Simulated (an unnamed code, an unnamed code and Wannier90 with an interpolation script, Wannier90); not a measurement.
# G0W0 band structure of CdTe (F-43m)

Wanted: quasiparticle gap and band widths of CdTe (F-43m) over the whole zone.

Program: the unnamed code. Level of theory: LDA, Wannier functions and G0W0, plane waves, PAW. Results are calculated unless marked as measured.

The database entry behind the starting cell differs from later determinations by our own check (an axis about 1.1 % short against later determinations), so it need not match the best structure at ambient conditions.

**1. Set-up**

The structure is cubic, space group F-43m (No. 216). The conventional cell has a = 6.410 Å, b = 6.410 Å, c = 6.410 Å, α = 90.00°, β = 90.00°, γ = 90.00°. Cd has 4 Te at 2.78 Å nearest. Te has 4 Cd at 2.78 Å nearest. Farther neighbours and most contacts between anions are not listed.

The cell and positions come from the Crystallography Open Database and are kept as given unless a step says otherwise. Spin-orbit coupling is left out unless a step names it. The default PAW set here is soft_2. Its files were made with PBE.

**2. LDA bands**

Levels along a band path, at the cheap level, show where the edges lie and whether the meshes to come will hold them.

This step: DFT, LDA, plane waves, PAW.

input.yaml

```yaml
crystal:
  lattice:
    - [0.0, 3.205, 3.205]
    - [3.205, 0.0, 3.205]
    - [3.205, 3.205, 0.0]
  atoms:
    - { symbol: Cd, position: [0.0, 0.0, 0.0] }
    - { symbol: Te, position: [0.75, 0.75, 0.75] }
kpoints:
  mp_grid: { grid: [6, 6, 6] }
  band_path:
    path:
      - [[0.0, 0.0, 0.0], [-0.5, -0.5, 0.0], [-0.375, -0.375, 0.25]]
      - [[-0.375, 0.0, 0.375], [0.0, 0.0, 0.0], [0.0, 0.0, 0.5], [-0.5, -0.25, 0.25], [-0.5, -0.5, 0.0]]
    npoints: 10
hamiltonian:
  xc: lda
scf:
  occupations: { method: fermi_dirac, width: 0.02 }
  n_extra_bands: 35
output:
  eigenvalues: true
  fatbands: true
  write_density: true
  write_potential: true
  elf: true
  volumetric_format: npy
```

The run is started by

```
> dft run input.yaml --threads 12 --pin off --max-ram 22118MiB --backend cpu --events-out ev --progress --plain --runs-dir out
```

Numbers of over 12 decimals in the logs are rounded to 6 here.

Log:

```text
scf.n_extra_bands = 35 over 18 filled bands (N_el = 36.0): the run solves 53 bands
Engine: dft, aarch64-unknown-linux-gnu
Pseudopotentials: kind: paw
Pseudopotential: Cd, paw, valence charge 20, recommended cutoff 420 eV (normal), Cd.paw
Pseudopotential: Te, paw, valence charge 16, recommended cutoff 420 eV (normal), Te.paw
Functional definition: SPW92
  exchange = slater_x
  correlation = pw_c
Crystal: 2 atoms, lattice volume = 65.844 Å³
Basis set: ecut = 420 eV, 1243 PW (Γ)
Bands: 53, of which v1, the nominal top of the filled ones, is band 18 counted from 1 (17 counted from 0)
Symmetry: 24 space group operations
Space group: F-43m (ITA 216), of the structure as read, at distance tolerance 4.0e-5 Å
k-points: 16 of 216 (time reversal used)
Non-local potential: Cd, projectors of the file, l = 0: 3, l = 1: 2, l = 2: 2, l = 3: 1
Non-local potential: Te, projectors of the file, l = 0: 2, l = 1: 2, l = 2: 2, l = 3: 2
PAW form: soft (Blöchl's): semilocal exchange-correlation on the pseudo side does not see the compensation charge
PAW frozen core: Cd, regenerated for the run's functional, and the local potential with it (the file was generated under x = pbe(κ = 0.804, μ = 0.219515), c = pbe(β = 0.066725))
PAW frozen core: Te, regenerated for the run's functional, and the local potential with it (the file was generated under x = pbe(κ = 0.804, μ = 0.219515), c = pbe(β = 0.066725))
PAW one-centre angular grid: Cd, 590 points (default); XC on 64 Gauss nodes
PAW one-centre angular grid: Te, 590 points (default); XC on 64 Gauss nodes
Initial density: superposition of atomic densities (neutral atoms: chi_scale 0, normalization atom), corrected by the library's trained network
Initial wavefunctions: pseudopotential atomic-orbital guess
Functional: x = slater, c = lda
SCF iter   1: F=—  HF=-14945.811327 eV  |F-HF|=—  |Δ(HF+E_count)|=         —  Δρ=6.61e-3  dr2=2.11e-2  ethr=1.77e-3  ⟨swp⟩=5.2  Hψ=4067  notcnv=0  defer=174
preconditioner: auto → none  [insulator: Δε(μ)=0.571 eV  Ē_g=26.114 eV  σ=0.020 eV  W_gap=1.00  n_scr=14 (ndim 8)  ℏωp=19.4 eV  f_vac=0.179  D(μ)=0.00/eV (n_scr^D=0)  ε∞_Penn≈1.6]
SCF iter   2: F=—  HF=-14945.804336 eV  |F-HF|=—  |Δ(HF+E_count)|=   6.99e-3  Δρ=2.16e-3  dr2=1.39e-3  ethr=5.87e-5  ⟨swp⟩=2.0  Hψ=1196  notcnv=0  defer=468
SCF iter   3: F=—  HF=-14945.804192 eV  |F-HF|=—  |Δ(HF+E_count)|=   1.44e-4  Δρ=1.04e-3  dr2=3.18e-4  ethr=3.85e-6  ⟨swp⟩=2.0  Hψ=581  notcnv=0  defer=468
SCF iter   4: F=—  HF=-14945.804186 eV  |F-HF|=—  |Δ(HF+E_count)|=   5.41e-6  Δρ=3.06e-4  dr2=5.52e-5  ethr=8.83e-7  ⟨swp⟩=2.1  Hψ=527  notcnv=0  defer=468
SCF iter   5: F=—  HF=-14945.804168 eV  |F-HF|=—  |Δ(HF+E_count)|=   1.86e-5  Δρ=1.66e-5  dr2=2.13e-7  ethr=1.53e-7  ⟨swp⟩=2.2  Hψ=548  notcnv=0  defer=468
SCF iter   6: F=-14945.804168 eV  HF=-14945.804168 eV  |F-HF|=6.09e-9  |Δ(HF+E_count)|=   7.56e-8  Δρ=3.24e-6  dr2=6.66e-9  ethr=2.78e-10  ⟨swp⟩=11.6  Hψ=5117  notcnv=0
SCF 1 converged in 6 iterations: F = -14945.804168 eV  dr2 = 6.66e-9
[...]
NSCF: frozen V_eff on 62 k-points
SCF converged after 6 iterations
Free energy (F): -14945.804168 eV
Harris-Foulkes:  -14945.804168 eV  (|F-HF|=6.09e-9)
Internal energy: -14945.804168 eV  (E = F + TS)
E sigma→0 (E₀):  -14945.804168 eV
Fermi energy:    7.936329 eV
--- Per-component energies (eV) ---
  E_band       = -786.062464
  E_kinetic    = 687.586745
  E_local      = -5359.078103  (includes V_loc(G=0)·N_el)
  E_nonlocal   = -263.897443
  E_hartree    = 2700.123116
  E_xc         = -299.544685
  E_vxc        = -326.523285  (∫ρ·V_xc dr)
  E_paw        = -8457.693503  (= ΣΔE_a)
  E_vpaw       = -924.390797  (= ΣTr[D̂ρ^β])
  E_aug_tail   = -0.000224  (compensation charges beyond the density's cutoff)
  E_ewald      = -3954.745301
  E_core_change = 1.445230  (= ΣΔE_core)
  E_smearing   = -0.000000  (= −TS)
  E_closure    = -0.000000  (closes the sum)
  Σ components = -14945.804168   (vs F -14945.804168, Δ=0.00e0)
--- Band table (eV; the first three rows and the last of 16) ---
  k-point 0: bands = [... 14 lower, -0.4799, 7.6210, 7.6210, 7.6210, 8.2297, 12.1324, 12.1324, 12.1324, ... 31 higher]
  k-point 1: bands = [... 14 lower, -0.4814, 5.7673, 7.3736, 7.3736, 9.3721, 12.2379, 12.4875, 12.4875, ... 31 higher]
  k-point 2: bands = [... 14 lower, -0.3924, 3.8366, 6.9642, 6.9642, 9.4105, 12.7809, 12.7809, 13.7839, ... 31 higher]
  k-point 15: bands = [... 14 lower, 0.0996, 3.1671, 5.2531, 5.3324, 11.2479, 11.2846, 14.2503, 14.5387, ... 31 higher]
```

Run time: 2.8 s. Hardware: 12 threads of Arm Neoverse V2, shared host; peak memory 0.58 GiB; 27 s of CPU time.

This step gave:

| Property | Result |
| --- | --- |
| filled bands | 18 |
| gap | 0.6087 eV |
| valence top at | Γ |
| conduction bottom at | Γ |
| least direct gap | 0.6087 eV |

The gap is direct, at Γ.

Electronic bands along the path, in eV, zero at the top of the highest nominally filled band:

| point | band 15 | band 16 | band 17 | band 18 | band 19 | band 20 | band 21 | band 22 |
| --- | --- | --- | --- | --- | --- | --- | --- | --- |
| Γ | -8.10 | 0.00 | 0.00 | 0.00 | 0.61 | 4.51 | 4.51 | 4.51 |
| halfway | -8.08 | -2.81 | -1.17 | -1.17 | 2.86 | 3.16 | 6.46 | 6.46 |
| X | -7.59 | -4.54 | -2.00 | -2.00 | 2.38 | 2.55 | 8.79 | 9.17 |
| halfway | -7.57 | -4.51 | -2.31 | -1.91 | 2.53 | 3.12 | 8.06 | 8.50 |
| U | -7.54 | -4.44 | -2.74 | -1.66 | 2.74 | 4.45 | 7.27 | 7.47 |
| jump to K | -7.54 | -4.44 | -2.74 | -1.66 | 2.74 | 4.45 | 7.27 | 7.47 |
| halfway | -8.05 | -3.18 | -1.61 | -0.48 | 2.76 | 4.77 | 5.25 | 5.32 |
| Γ | -8.10 | 0.00 | 0.00 | 0.00 | 0.61 | 4.51 | 4.51 | 4.51 |
| halfway | -8.10 | -2.88 | -0.46 | -0.46 | 1.86 | 5.09 | 5.09 | 5.27 |
| L | -7.74 | -4.69 | -0.83 | -0.83 | 1.67 | 5.12 | 5.12 | 6.86 |
| halfway | -7.64 | -4.48 | -2.22 | -1.36 | 3.17 | 4.45 | 5.94 | 7.16 |
| W | -7.50 | -4.42 | -2.48 | -2.37 | 4.27 | 4.56 | 5.46 | 6.18 |
| halfway | -7.54 | -4.48 | -2.25 | -2.20 | 3.12 | 3.23 | 7.42 | 7.51 |
| X | -7.59 | -4.54 | -2.00 | -2.00 | 2.38 | 2.55 | 8.79 | 9.17 |

The electronic bands as a text plot (rows in eV, shown from -8.0 to 6.6 only):

```
    6.3 |      +            +                 +          ++++
    5.7 |    ++              +++ +           +      ++++++++
    5.1 |  ++              ++++++++++     ++++++++++
    4.5 |++              ++     +++++++++++         ++++++++
    3.9 |  ++           +                               ++  +
    3.3 |    +++++     +    ++++                      ++     ++
    2.7 |    +++++++++++++++    ++                  ++        +++
    2.0 |   +                     ++       ++++   ++
    1.4 |  +                        +    ++    +++
    0.8 |++                          ++++
    0.2 |**                         *****
   -0.4 | ***                   ******  *******
   -1.0 |  * ***            **** ****    *     *******
   -1.6 |   *   ****   *****    *         *         *****
   -2.2 |    **     *****    ***  **       *          ** ********
   -2.8 |      *         ****    *          *           **
   -3.4 |       *              **            *
   -4.0 |        ***        ***               **
   -4.7 |           ********                    *****************
   -5.3 |
   -5.9 |
   -6.5 |
   -7.1 |
   -7.7 |       ****************              *******************
         Γ           X  U|K            Γ         L        W     X
```

Electrostatic potential energy in the ac plane of a cell with a along [110], b along [-110] and c along [001] of the cube at fractional y = 0.000, with atoms of Cd and Te within 0.2 Å of it. With pseudopotentials it is smooth inside the atoms' cores, unlike the true potential.

Values in eV, 9 rows by 16 columns, each cell a mean:
```
-17  -7   8  11  12  10  -1 -16 -17  -7   8  11  12  10  -1 -16
  3   8  11  12  12  12   9   4   3   8  11  12  12  12   9   4
 11  12  12  12  12  12  12  12  11  12  12  12  12  12  12  12
 12  12  12  12  12  12  12  12  12  12  12  12  12  12  12  12
 13  12  11   9   9  11  12  12  13  12  11   9   9  11  12  12
 12  11   3  -4  -2  -1  10  12  12  11   3  -4  -2  -1  10  12
 11   9  -6  22  28  -4   6  11  11   9  -6  22  28  -4   6  11
 -3   4  -1   1   5  -5   5  -1  -3   4  -1   1   5  -5   5  -1
-18 -10   6   6   5   7  -4 -18 -18 -10   6   6   5   7  -4 -18
```
Columns run along a (9.1 Å; values clipped at the 3rd and 97th percentile), rows up along c (6.4 Å), edges of the conventional cell, whose origin can differ from the input's. Atoms in or near the plane, at fractional coordinates: Cd at (0.50, 0.00), Cd at (0.00, 0.00), Te at (0.75, 0.25), Te at (0.25, 0.25).

Valence density in the ac plane of a cell with a along [110], b along [-110] and c along [001] of the cube at fractional y = 0.000, with atoms of Cd and Te within 0.2 Å of it. It is the smooth field of the valence electrons, not physical close to the nuclei.

Ten steps, logarithmic in the rise over the least value, from '_' (0 e/Å³) to '@' (22 e/Å³), each cell a mean:
```
@@##==..__________..==##@@%%**::..________..::**%%
**++::..__________..::++****--..____________..--**
::::..______________..::::::..________________..::
__________________________________________________
__________________________________________________
__________________________________________________
__________________________________________________
__________________________________________________
____________..______________________....__________
________..::::::..______________....::::....______
______..::====--::..__________..::--====--....____
____..::==##%%**==::..________..::++####++::..____
____..::++%%@@%%++::..______....--**@@%%**--....__
......::==##%%##==::..........::--++####++--......
==--::::::==++==::::::--====::::::--====--::::::==
%%**--....::::::..::--**%%##++::..::::::::..::++##
@@%%==..............==%%@@@@**--............--**@@
```
Columns run along a (9.1 Å), rows up along c (6.4 Å), edges of the conventional cell, whose origin can differ from the input's. Atoms in or near the plane, at fractional coordinates: Cd at (0.50, 0.00), Cd at (0.00, 0.00), Te at (0.75, 0.25), Te at (0.25, 0.25).

**3. Overlaps and projections on 12×12×12**

This step: overlaps and projections of LDA states for Wannier90, plane waves, PAW.

input.yaml, the sections that differ from step 2:

```yaml
kpoints:
  mp_grid: { grid: [6, 6, 6] }
scf:
  occupations: { method: fixed }
  n_extra_bands: 35
output:
  wannier:
    kmesh: [12, 12, 12]
    projections: [{ species: Cd, l: s, shell: 5 }, { species: Te, l: p, shell: 5 }]
    minimise: false
    seedname: w
    disentanglement: { window: [2.78, 13.26], frozen_window: [2.78, 8.73] }
# crystal, hamiltonian: as in step 2
```

Log:

```text
[...]
Crystal: 2 atoms, lattice volume = 65.844 Å³
Basis set: ecut = 420 eV, 1243 PW (Γ)
Bands: 53, of which v1, the nominal top of the filled ones, is band 18 counted from 1 (17 counted from 0)
Symmetry: 24 space group operations
[...]
k-points: 16 of 216 (time reversal used)
[...]
--- Band table (eV; the first three rows and the last of 16) ---
  k-point 0: bands = [... 14 lower, -0.4799, 7.6210, 7.6210, 7.6210, 8.2297, 12.1324, 12.1324, 12.1324, ... 31 higher]
  k-point 1: bands = [... 14 lower, -0.4814, 5.7673, 7.3736, 7.3736, 9.3721, 12.2379, 12.4875, 12.4875, ... 31 higher]
  k-point 2: bands = [... 14 lower, -0.3924, 3.8366, 6.9642, 6.9642, 9.4105, 12.7809, 12.7809, 13.7839, ... 31 higher]
  k-point 15: bands = [... 14 lower, 0.0996, 3.1671, 5.2531, 5.3324, 11.2479, 11.2846, 14.2503, 14.5387, ... 31 higher]
[key lines of the parts left out:]
SCF converged after 6 iterations
Free energy (F): -14945.804168 eV
Fermi energy:    7.621005 eV
```

The job ended after 8.3 s (12 threads; peak memory 2.5 GiB).

(Continued in part 2 of 3.)

[Paths, hosts, dates, memory and timing lines, banners, echoed tables and standing remarks are left out of the program output.]

[Logs are printed without paths, hosts, clocks, repeated set-up lines and the standing remarks that a program may print on its own settings, such as how far it seeks lower states.]

[Runs of the session that timed out or met a known fault of the program may be left out.]

[Hosts, paths, dates, database ids (printed as entryN), source tags and the programs' standing remarks are cut or masked in the printed files.]
